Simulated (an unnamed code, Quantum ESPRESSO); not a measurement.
# KF (Pm-3m): third-order response, part 3 of 3

Wanted: vibrational spectra of KF (Pm-3m) from linear and non-linear response.

Quantum ESPRESSO 8.0 development, patched; DFT LDA, scalar-relativistic, plane waves, PseudoDojo norm-conserving pseudopotentials.

So far. Step 5 (Zone-centre response): The acoustic modes at Γ come out as far as 2.0 cm⁻¹ from zero, where they should vanish, a small numerical error; the Born charges miss their sum rule by 6.0e-5 e, which is good. Step 6 (Modes with the sum rule): The rule moves no optical mode by more than 0.1 cm⁻¹. The relaxed cell has a = 3.081 Å (conventional setting).

### Step 8. Sum rules set otherwise: a sum rule for molecules or wires on a crystal

This rule also removes rotations, which suits molecules and not a crystal; it is tried to see the harm.

dynmat.in

```
&INPUT
  fildyn = 'g.dyn'
  asr    = 'zero-dim'
  fileig = 'dynmat.eig'
  lperm  = .true.
/
```

Command:

```
> dynmat.x -in dynmat.in > dynmat.out
```

The program printed:

```text
[banner, memory and clock lines left out]
Program DYNMAT v.8.0dev

     Reading Dynamical Matrix from file g.dyn
     ...Force constants read
     ...epsilon and Z* read
     ...Raman cross sections read
     Warning: this looks like a crystal, not a molecule in a box: use asr = 'crystal'
     Acoustic Sum Rule: || Z*(ASR) - Z*(orig)|| =    6.687396E-05
     Acoustic Sum Rule: ||dyn(ASR) - dyn(orig)||=    8.952229E-02
     Message from routine dynmat:
     WARNING: the charges keep any dipole. Ignore the strengths of the modes set to zero; with q typed a rigid rotation may get a frequency
     A direction for q was not specified:TO-LO splitting will be absent

     Polarizability (A^3 units)
     multiply by 0.696018 for Clausius-Mossotti correction (not under assume_isolated = 'mt')
         3.049517    0.000000    0.000000
         0.000000    3.049517    0.000000
         0.000000    0.000000    3.049517

     IR activities are in (D/A)^2/amu units

# mode   [cm-1]    [THz]      IR
    1     -0.00   -0.0000    0.4305
    2     -0.00   -0.0000    0.5351
    3     -0.00   -0.0000    0.0864
    4      0.00    0.0000    1.9830
    5      0.00    0.0000    2.1084
    6    180.85    5.4218    2.5718

Electronic dielectric permittivity tensor (relative, adimensional)
         2.310236    0.000000    0.000000
         0.000000    2.310236    0.000000
         0.000000    0.000000    2.310236

 ... with zone-center polar mode contributions
         4.221536    1.911300    1.911300
         1.911300    4.221536    1.911300
         1.911300    1.911300    4.221536
```

The program raised no error, yet the settings are not those of a careful run.

The fault: a sum rule for molecules or wires on a crystal; 2 optical modes are projected out to zero frequency, as if they were rotations, and the static dielectric tensor is spoilt.

For a crystal the rule has to be 'simple' or 'crystal'.

Zone-centre frequencies as printed; negative means imaginary. Modes:

| mode | frequency (cm⁻¹) |
| --- | --- |
| 1 | 0 |
| 2 | 0 |
| 3 | 0 |
| 4 | 0 |
| 5 | 0 |
| 6 | 180.8 |

### Step 9. Modes along a direction of q (1 0 0)

A longitudinal polar mode sets up a macroscopic field that stiffens it; the term hangs on the direction from which q goes to zero.

dynmat.in

```
&INPUT
  fildyn = 'g.dyn'
  asr    = 'simple'
  fileig = 'dynmat.eig'
  q(1)   = 1.0
  q(2)   = 0.0
  q(3)   = 0.0
/
```

Command:

```
> dynmat.x -in dynmat.in > dynmat.out
```

The program printed:

```text
[banner, memory and clock lines left out]
Program DYNMAT v.8.0dev

     Reading Dynamical Matrix from file g.dyn
     ...Force constants read
     ...epsilon and Z* read
     ...Raman cross sections read

     Polarizability (A^3 units)
     multiply by 0.696018 for Clausius-Mossotti correction (not under assume_isolated = 'mt')
         3.049517    0.000000    0.000000
         0.000000    3.049517    0.000000
         0.000000    0.000000    3.049517

     IR activities are in (D/A)^2/amu units

# mode   [cm-1]    [THz]      IR
    1     -0.00   -0.0000    0.0000
    2     -0.00   -0.0000    0.0000
    3     -0.00   -0.0000    0.0000
    4    180.84    5.4214    2.5718
    5    180.84    5.4214    2.5718
    6    337.46   10.1168    2.5718
```

Numbers from this step:

```
highest mode moved by the LO-TO term : 337.5 cm⁻¹
```

Zone-centre frequencies as printed; negative means imaginary. Modes:

| mode | frequency (cm⁻¹) |
| --- | --- |
| 1 | 0 |
| 2 | 0 |
| 3 | 0 |
| 4 | 180.8 |
| 5 | 180.8 |
| 6 | 337.5 |

The field moves one mode, from 181 to 338 cm⁻¹; the others stay.

### Step 10. The same in the unnamed code

A second program on the same cell, potentials, cutoff and meshes tests the implementation of the phonon response, not its convergence. Its field response is summed in its own way. Its k mesh is centred on Γ.

This step: DFT LDA, scalar-relativistic, plane waves, PseudoDojo norm-conserving pseudopotentials (unnamed code).

input.yaml

```yaml
crystal:
  lattice:
    - [3.081038522, 0.0, 0.0]
    - [0.0, 3.081038522, 0.0]
    - [0.0, 0.0, 3.081038522]
  atoms:
    - { symbol: K, position: [0.0, 0.0, 0.0] }
    - { symbol: F, position: [0.5, 0.5, 0.5] }
kpoints:
  mp_grid: { grid: [8, 8, 8] }
hamiltonian:
  xc: lda
  pseudopotentials: { kind: nc, accuracy: standard }
scf:
  occupations: { method: fixed }
output:
  eigenvalues: true
basis:
  ecutwfc: 1142.878
phonons:
  method: dfpt
  dielectric: true
  rigid_motions: translations
  raman: true
```

Command:

```
> dft run input.yaml --threads 2 --pin off --max-ram 4096MiB --backend cpu --events-out ev --progress --plain --runs-dir out
```

The program printed:

```text
Warning: basis.ecutwfc = 1142.878 eV is below the records' recommended 1142.878222 eV, and the density's cutoff is lower with it unless basis.ecutrho_ratio is high enough to keep the records' density cutoff: compare with a run at a higher cutoff
Engine: dft, x86_64-unknown-linux-gnu
Pseudopotentials: kind: nc
Pseudopotential: K, nc, valence charge 9, recommended cutoff 979.609905 eV (normal), K.nc.paw (PseudoDojo's, or run here from an input of PseudoDojo's; its table is named by hamiltonian.pseudopotentials.accuracy)
Pseudopotential: F, nc, valence charge 7, recommended cutoff 1142.878222 eV (normal), F.nc.paw (PseudoDojo's, or run here from an input of PseudoDojo's; its table is named by hamiltonian.pseudopotentials.accuracy)
Functional definition: SPW92
  exchange = slater_x
  correlation = pw_c
Crystal: 2 atoms, lattice volume = 29.248 Å³
Basis set: ecut = 1142.878 eV, 2553 PW (Γ), exchange–correlation on 72×72×72 points (8 copies of the dense FFT grid, shifted against one another)
Bands: 12, of which v1, the nominal top of the filled ones, is band 8 counted from 1 (7 counted from 0)
Symmetry: 48 space group operations
k-points: 75 of 512 (irreducible under 8 space group operations, time reversal used)
Non-local potential: K, projectors of the file, l = 0: 2, l = 1: 2, l = 2: 2
Non-local potential: F, projectors of the file, l = 0: 2, l = 1: 2, l = 2: 1
Initial density: superposition of atomic densities (chi_scale 0.1, normalization cell, long waves kept (reshape's long-wave potential 0.00 eV rms))
Initial wavefunctions: pseudopotential atomic-orbital guess
Functional: x = slater, c = lda
SCF iter   1: F=—  HF=-1489.364588 eV  |F-HF|=—  |Δ(HF+E_count)|=         —  Δρ=2.23e-1  dr2=1.25e1  ethr=3.10e-3  ⟨swp⟩=6.2  Hψ=5725  notcnv=0  defer=89
preconditioner: auto → none  [insulator: Δε(μ)=3.181 eV  Ē_g=16.253 eV  n_scr=6 (ndim 8)  ℏωp=25.7 eV  f_vac=0.000  ε∞_Penn≈3.5]
SCF iter   2: F=—  HF=-1487.579109 eV  |F-HF|=—  |Δ(HF+E_count)|=    1.79e0  Δρ=1.62e-1  dr2=4.73e0  ethr=3.10e-3  ⟨swp⟩=4.7  Hψ=3534  notcnv=0  defer=127
SCF iter   3: F=—  HF=-1486.116423 eV  |F-HF|=—  |Δ(HF+E_count)|=    1.46e0  Δρ=2.32e-2  dr2=1.09e-1  ethr=3.10e-3  ⟨swp⟩=3.2  Hψ=2212  notcnv=0  defer=123
SCF iter   4: F=—  HF=-1486.092231 eV  |F-HF|=—  |Δ(HF+E_count)|=   2.42e-2  Δρ=8.54e-3  dr2=1.41e-2  ethr=6.82e-4  ⟨swp⟩=2.0  Hψ=2166  notcnv=0  defer=135
SCF iter   5: F=—  HF=-1486.088427 eV  |F-HF|=—  |Δ(HF+E_count)|=   3.80e-3  Δρ=9.26e-4  dr2=1.49e-4  ethr=8.82e-5  ⟨swp⟩=2.6  Hψ=1776  notcnv=0  defer=142
SCF iter   6: F=—  HF=-1486.088445 eV  |F-HF|=—  |Δ(HF+E_count)|=   1.82e-5  Δρ=1.75e-4  dr2=7.28e-6  ethr=9.32e-7  ⟨swp⟩=2.3  Hψ=1268  notcnv=0  defer=135
SCF iter   7: F=—  HF=-1486.088444 eV  |F-HF|=—  |Δ(HF+E_count)|=   3.49e-7  Δρ=8.48e-5  dr2=2.03e-6  ethr=4.55e-8  ⟨swp⟩=1.0  Hψ=902  notcnv=0  defer=105
SCF iter   8: F=—  HF=-1486.088447 eV  |F-HF|=—  |Δ(HF+E_count)|=   2.18e-6  Δρ=1.29e-5  dr2=5.83e-8  ethr=1.27e-8  ⟨swp⟩=2.1  Hψ=1147  notcnv=0  defer=72
SCF iter   9: F=—  HF=-1486.088447 eV  |F-HF|=—  |Δ(HF+E_count)|=   1.71e-8  Δρ=3.34e-6  dr2=3.03e-9  ethr=3.64e-10  ⟨swp⟩=2.2  Hψ=1276  notcnv=0  defer=72
SCF iter  10: F=-1486.088447 eV  HF=-1486.088447 eV  |F-HF|=2.27e-13  |Δ(HF+E_count)|=  8.49e-10  Δρ=5.05e-8  dr2=4.31e-13  ethr=1.00e-12  ⟨swp⟩=8.9  Hψ=7781  notcnv=0
SCF 1 converged in 10 iterations: F = -1486.088447 eV  dr2 = 4.31e-13
DFPT response loops at Γ: preconditioner auto → none (the input reference at scf.mixing.eps_inf says where Resta's filter doesn't serve); β = 0.50; Broyden in place of MSR1
── the response to a field inside a basis, on 8×8×8 k-points: an SCF that follows is theirs, and a resumed run solves both again ──
Bands: 9, of which v1, the nominal top of the filled ones, is band 8 counted from 1 (7 counted from 0)
k-points: 20 of 512
Initial density: handed on by an earlier stage of this run
Initial wavefunctions: pseudopotential atomic-orbital guess (no wavefunctions were taken with the density)
Eigensolver: Dense (20 Hₖ)
SCF iter   1: F=—  HF=-1486.086894 eV  |F-HF|=—  |Δ(HF+E_count)|=         —  Δρ=8.35e-5  dr2=1.67e-7  ethr=1.00e-1
preconditioner: auto → none  [insulator: Δε(μ)=7.661 eV  Ē_g=19.070 eV  n_scr=6 (ndim 8)  ℏωp=27.5 eV  f_vac=0.000  ε∞_Penn≈3.1]
SCF iter   2: F=—  HF=-1486.086894 eV  |F-HF|=—  |Δ(HF+E_count)|=   2.60e-7  Δρ=4.17e-5  dr2=4.21e-8  ethr=1.04e-9
SCF iter   3: F=—  HF=-1486.086894 eV  |F-HF|=—  |Δ(HF+E_count)|=   9.28e-8  Δρ=8.69e-6  dr2=1.39e-8  ethr=2.63e-10
SCF iter   4: F=-1486.086894 eV  HF=-1486.086894 eV  |F-HF|=2.50e-12  |Δ(HF+E_count)|=   3.88e-9  Δρ=4.00e-7  dr2=8.91e-12  ethr=8.67e-11
SCF 1 converged in 4 iterations: F = -1486.086894 eV  dr2 = 8.91e-12
DFPT response loops at Γ: mixed as the last ones told, above
DFPT response loops at Γ: mixed as the last ones told, above
DFPT response loops at Γ: mixed as the last ones told, above
SCF converged after 10 iterations
Free energy (F): -1486.088447 eV
Harris-Foulkes:  -1486.088447 eV  (|F-HF|=2.27e-13)
Internal energy: -1486.088447 eV  (E = F + TS)
E sigma→0 (E₀):  -1486.088447 eV
Fermi energy:    3.767071 eV
--- Per-component energies (eV) ---
  E_band       = -89.927029
  E_kinetic    = 721.014432
  E_local      = -1143.361164  (includes V_loc(G=0)·N_el)
  E_nonlocal   = 43.219519
  E_hartree    = 309.467861
  E_xc         = -318.376137
  E_vxc        = -329.735525  (∫ρ·V_xc dr)
  E_ewald      = -1098.052957
  E_smearing   = -0.000000  (= −TS)
  E_closure    = 0.000000  (closes the sum)
  Σ components = -1486.088447   (vs F -1486.088447, Δ=0.00e0)
--- Band table (eV; the first three rows and the last of 75) ---
  k-point 0: bands = [... 4 lower, -5.3957, 3.7670, 3.7670, 3.7670, 11.0229, 12.0422, 12.0422, 18.5011]
  k-point 1: bands = [... 4 lower, -5.3668, 3.5006, 3.7354, 3.7354, 11.4967, 12.1852, 12.5195, 18.2167]
  k-point 2: bands = [... 4 lower, -5.2956, 2.9304, 3.6563, 3.6563, 12.5651, 12.5687, 13.8143, 17.6333]
  k-point 74: bands = [... 4 lower, -6.2695, 2.3459, 2.3459, 2.3459, 14.8752, 14.8752, 14.8752, 20.4195]
--- Phonons (Γ-DFPT): 2 representative perturbations + reference, on 75 of 512 k-points (Σ response iterations 6) ---
  k mesh reduced under 8 symmetry operations, with k and −k counted as one. Each operation leaves every solved perturbation unchanged. A smaller set is not considered because the run solves the response to a homogeneous field
  ASR residual: 5.397e-5 → 0.000e0 eV/Å²; symmetrization residual: 3.949e-7 eV/Å²
  ASR residual per site (eV/Å²): 6.79e-6 5.40e-5
  Γ frequencies (cm⁻¹): 0.00 0.00 0.00 180.92 180.92 180.92
  ε∞ (high-frequency dielectric tensor):
        2.310228     0.000000    -0.000000
        0.000000     2.310228     0.000000
       -0.000000     0.000000     2.310228
  ε⁰ (static dielectric tensor: ions relaxed, cell fixed):
        8.040489    -0.000000    -0.000000
       -0.000000     8.040489     0.000000
       -0.000000     0.000000     8.040489
  ε⁰ − ε∞ (ionic part):
        5.730261    -0.000000    -0.000000
       -0.000000     5.730261     0.000000
       -0.000000     0.000000     5.730261
  softest optical mode at Γ: 180.92 cm⁻¹; the repairs (sum rule, projections) moved no ω² at Γ by more than (0.90 cm⁻¹)²
  Born effective charges Z* (e; rows j = field, columns β = displacement):
    site 0:
         1.19390   -0.00000   -0.00000
        -0.00000    1.19390    0.00000
        -0.00000    0.00000    1.19390
    site 1:
        -1.19390    0.00000    0.00000
         0.00000   -1.19390    0.00000
         0.00000    0.00000   -1.19390
  Z* charge neutrality: 8.985e-6 e pre-enforcement
  k-mesh period / interband length: 24.6 Å / 0.88 Å = 28.01 at k = (0.0000, 0.0000, 0.0000), direct gap 7.256 eV — 14 or more, which is no proof of convergence
  Raman tensors (in the event stream and the table raman_tensors.tsv): an entry may err by 1.3e-4 Å², one of the second-order susceptibility by 2.4e-20 pm/V (basis, points and sum rule); their sum over the sites missed zero by 1.976e-21 Å² ahead of its enforcement
  optical modes at Γ without the LO–TO term, one row a degenerate level:
      ω (cm⁻¹)  modes    IR ((D/Å)²/amu)  static Raman (Å⁴/amu)  depolarisation
        180.92      3             7.7160                 0.0000               —
  optical modes at Γ + LO–TO along q̂ = [1.0000, 0.0000, 0.0000]:
      ω (cm⁻¹)  modes    IR ((D/Å)²/amu)  static Raman (Å⁴/amu)  depolarisation
        180.92      2             5.1440                 0.0000               —
        337.52      1             2.5720                 0.0000               —
  optical modes at Γ + LO–TO along q̂ = [0.0000, 1.0000, 0.0000]:
      ω (cm⁻¹)  modes    IR ((D/Å)²/amu)  static Raman (Å⁴/amu)  depolarisation
        180.92      2             5.1440                 0.0000               —
        337.52      1             2.5720                 0.0000               —
  optical modes at Γ + LO–TO along q̂ = [0.0000, 0.0000, 1.0000]:
      ω (cm⁻¹)  modes    IR ((D/Å)²/amu)  static Raman (Å⁴/amu)  depolarisation
        180.92      2             5.1440                 0.0000               —
        337.52      1             2.5720                 0.0000               —
```

Run time: 46 s. Hardware: 2 threads; peak memory 0.68 GiB; 92 s of CPU time.

This step gave:

```
sum-rule residual before enforcement             : 5.40e-5 eV/Å²
miss of the charge sum rule                      : 8.99e-6 e
highest optical zone-centre mode (no LO-TO term) : 180.9 cm⁻¹
lowest optical zone-centre mode                  : 180.9 cm⁻¹
mean static dielectric constant                  : 8.040
```

Transverse modes. Infrared lines, with heights relative to the strongest:

| position (cm⁻¹) | label | IR intensity ((D/Å)²/amu), degenerate modes summed, relative |
| --- | --- | --- |
| 181 | T1u | 100 |

### Step 11. Side by side: QE PseudoDojo and the unnamed code, PseudoDojo

Worked out from the results:

| Item | Value |
| --- | --- |
| root-mean-square difference | 0.08 cm⁻¹ |
| largest difference | 0.08 cm⁻¹ |

Frequencies side by side, by row:

| q (reciprocal lattice) | mode | QE PseudoDojo (cm⁻¹) | unnamed code, PseudoDojo (cm⁻¹) |
| --- | --- | --- | --- |
| 0 0 0 | 1 | 0 | 0 |
| 0 0 0 | 2 | 0 | 0 |
| 0 0 0 | 3 | 0 | 0 |
| 0 0 0 | 4 | 180.8 | 180.9 |
| 0 0 0 | 5 | 180.8 | 180.9 |
| 0 0 0 | 6 | 180.8 | 180.9 |

The two runs side by side. Further quantities:

| quantity | QE PseudoDojo | unnamed code, PseudoDojo |
| --- | --- | --- |
| mean ε∞ | 2.31 | 2.31 |
| largest Born charge in size (e; the first before, the second after the charge sum rule) | 1.194 | 1.194 |
| summed IR intensity ((D/Å)²/amu) | 7.715 | 7.716 |

At the zone centre the largest difference (acoustic modes at Γ apart) is 0.04 % of the highest mode.

### Step 12. Summary of results

```json
{
  "space group after relaxation": "Pm-3m",
  "volume per atom": "14.6 Å³",
  "gap on the k-mesh": "7.26 eV",
  "highest optical zone-centre mode (no LO-TO term)": "180.8 cm⁻¹",
  "highest mode moved by the LO-TO term": "337.5 cm⁻¹",
  "mean high-frequency dielectric constant": "2.31",
  "largest Born charge in size (third of the trace)": "1.19 e",
  "mean static dielectric constant": "8.04",
  "imaginary optical modes at the zone centre (no q mesh in this session)": "none",
  "largest difference from the unnamed code, PseudoDojo": "0.08 cm⁻¹"
}
```

In words: No mode is Raman active in this structure; the strongest infrared line lies at 181 cm⁻¹. At the LDA level the optical modes of KF (Pm-3m) at the zone centre (no LO-TO term) lie at 181 cm⁻¹. Along the directions run, the highest mode that the macroscopic field moves lies at 337 cm⁻¹. Lattice motion raises the mean dielectric constant from 2.310 to 8.045. The Born charge of K is 1.194 e against a formal charge of +1, somewhat above it. The Lyddane-Sachs-Teller relation holds: (ωLO/ωTO)² is 3.48 and ε₀/ε∞ is 3.48. QE PseudoDojo and the unnamed code, PseudoDojo agree to 0.08 cm⁻¹ (0.04 % of the highest mode compared) on all solved modes but the acoustic ones at Γ, without the LO-TO term. These are harmonic frequencies at zero temperature: anharmonic shifts and linewidths and thermal expansion are left out. The build is a development version in which the Raman tensors of release 7.5 are mended; dynmat.x leaves out the electro-optic term of LO lines. The structure comes from a database and need not be the phase that is stable at ambient conditions.

[Host names and launcher messages were left out of these logs when they were recorded.]

[Logs are printed without paths, hosts, clocks, repeated set-up lines and the standing remarks that a program may print on its own settings, such as how far it seeks lower states.]

[Hosts, paths, dates, database ids (printed as entryN), source tags and the programs' standing remarks are cut or masked in the printed files.]
